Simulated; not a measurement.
# AlN (P6_3mc): gap on mesh against volume, fitted and tested on a withheld row

The database entry behind the starting cell differs from later determinations by our own check (inner coordinate u about 0.002 short), so it need not match the best structure at ambient conditions.

System: AlN (P6_3mc), 2 N and 2 Al in the cell. From the study “AlN (P6_3mc): zone-centre modes under pressure”.

Method: DFT PBE, scalar-relativistic, plane waves, PAW; PAW set soft_1. Settings shared by all rows: cutoff 420 eV, 9×9×6 k-mesh. Only the zone centre was solved, so an instability at another wavevector cannot show here.

Each row is one cell with its response, relaxed at fixed volume as far as symmetry leaves anything free; energies are extrapolated to zero smearing, and E0 is that at rest; the axis is the Cartesian z axis of the cell; shape and atoms are relaxed in each cell where symmetry leaves them free.

Computed values, one withheld:

```tsv
volume (Å³/atom)	gap on mesh (eV)
9.5766	4.914
9.7894	4.732
10.002	?
10.215	4.378
10.428	4.206
10.534	4.122
10.641	4.038
10.853	3.875
11.066	3.715
11.279	3.560
```

Choose a law, fit it, and give the withheld gap on mesh (volume = 10.002 Å³/atom).

**Law.** While the same band edges bound the gap, it moves smoothly with the deformation; a parabola in u = ln(V/10.534) holds the slope and its change. In symbols, E_g = c0 + c1 u + c2 u², with gap on mesh in eV.

**Fit.** Least squares on 9 rows gives c0 = 4.12213, c1 = -8.27367 and c2 = 0.47737.

```tsv
volume (Å³/atom)	u	computed	fit	computed − fit
9.5766	-0.095285	4.914	4.9148	-0.0008
9.7894	-0.073308	4.732	4.7312	0.0008
10.215	-0.030751	4.378	4.3770	0.0010
10.428	-0.010114	4.206	4.2059	0.0001
10.534	0	4.122	4.1221	-0.0001
10.641	0.010106	4.038	4.0386	-0.0006
10.853	0.029833	3.875	3.8757	-0.0007
11.066	0.049269	3.715	3.7157	-0.0007
11.279	0.068334	3.560	3.5590	0.0010
```

The slope at u = 0 is -8.27 eV per unit of ln V, the volume deformation potential of the gap.

**Prediction.** At volume = 10.002 Å³/atom, u = -0.051823, so the law predicts 4.5522 eV. The computed value is 4.553 eV, 0.0008 above the prediction (under 0.1 % of it). The row lies between fitted rows, so this is an interpolation. The miss is about equal to the rms residual of the fit, 0.0007.

Wall times in the study that this comes from, which may hold more runs than are used here (PBE, AlN, 4 atoms, k-mesh 9×9×6, cutoff 420 eV), all on 4 threads of Arm Neoverse N1, shared host:

| run | runs | wall time |
| --- | --- | --- |
| cell relaxation | 11 | 3.1 to 10 s each |
| DFPT phonons and Raman tensors | 1 | 2.1 min |
| DFPT phonons | 9 | 42 to 45 s each |

[Logs are printed without paths, hosts, clocks, repeated set-up lines and the standing remarks that a program may print on its own settings, such as how far it seeks lower states.]

[Hosts, paths, dates, database ids (printed as entryN), source tags and the programs' standing remarks are cut or masked in the printed files.]
